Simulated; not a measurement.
System: EuCd2P2, space group P-3m1.

It takes space group P-3m1 (No. 164, trigonal). Conventional cell: a = 4.340 Å, b = 4.340 Å, c = 7.133 Å, α = 90.00°, β = 90.00°, γ = 120.00°. Nearest to Eu lie 6 P at 3.06 Å. Cd has 4 P at 2.64 to 2.79 Å nearest. Nearest to P lie 4 Cd at 2.64 to 2.79 Å and 3 Eu at 3.06 Å. Farther neighbours are not listed.

```xyz
5
Lattice="4.3397 0.0000 0.0000 -2.1699 3.7583 0.0000 0.0000 0.0000 7.1326" Properties=species:S:1:pos:R:3 pbc="T T T"
Eu    0.0000    0.0000    0.0000
Cd    2.1699    1.2528    2.5791
Cd    0.0000    2.5055    4.5535
P     2.1699    1.2528    5.3707
P     0.0000    2.5055    1.7620
```

Computed with an electronic-structure code: PBE with U = 6 eV on Eu f; plane-wave spin-polarised DFT, collinear, default PAW files, self-consistent single point. Run with cutoff 420 eV, 12×12×6 k-mesh, Fermi-Dirac occupations, smearing width 0.1 eV, search for lower states off, initial order ferro +, supercell matrix ([1, 0, 0], [0, 1, 0], [0, 0, 1]), start orbitals atoms, starting moments 7 0 0 0 0 μB. The run is spin-polarised. Functional: PBE with U = 6 eV on Eu f. The cell is a computed entry of a database, at its computed volume; whether it is the phase that this substance takes at low temperature was not checked, so the results belong to this structure alone. The program's own search for lower states was off in the run that this rests on. The 4f shell is half filled, so it carries no orbital moment to first order.

Question: Give the site moment at this level of theory.

By Hund's rule a half-filled 4f shell holds seven parallel spins, so Eu carries about 7 μB. The site moments add up to 6.82 μB, near the cell's 7.00 μB; the rest lies between the atoms. Symmetry leaves 3 kinds of site among the 5 atoms, and equivalent atoms carry values of equal size. Of the site moment by atom, the largest in size is 6.88 μB, on Eu1.

Site moment by atom:

| atom | site moment (μB) |
| --- | --- |
| Eu1 | 6.88 |
| Cd2 | 0.00 |
| Cd3 | 0.00 |
| P4 | -0.03 |
| P5 | -0.03 |

Measured cost: 12 s on 4 threads of Intel Xeon 6975P-C (Granite Rapids), shared host (SCF, PBE+U, spin-polarised, EuCd2P2, 5 atoms, k-mesh 12×12×6, cutoff 420 eV).

[Logs and program files are shortened in this print: banners, set-up blocks, solver, clock and traceback lines can be left out without a mark of their own.]

[Logs are printed without paths, hosts, clocks, repeated set-up lines and the standing remarks that a program may print on its own settings, such as how far it seeks lower states.]

[Hosts, paths, dates, database ids (printed as entryN), source tags and the programs' standing remarks are cut or masked in the printed files.]

[Where a cell is said to come from a database of computed structures, the database is the Materials Project.]
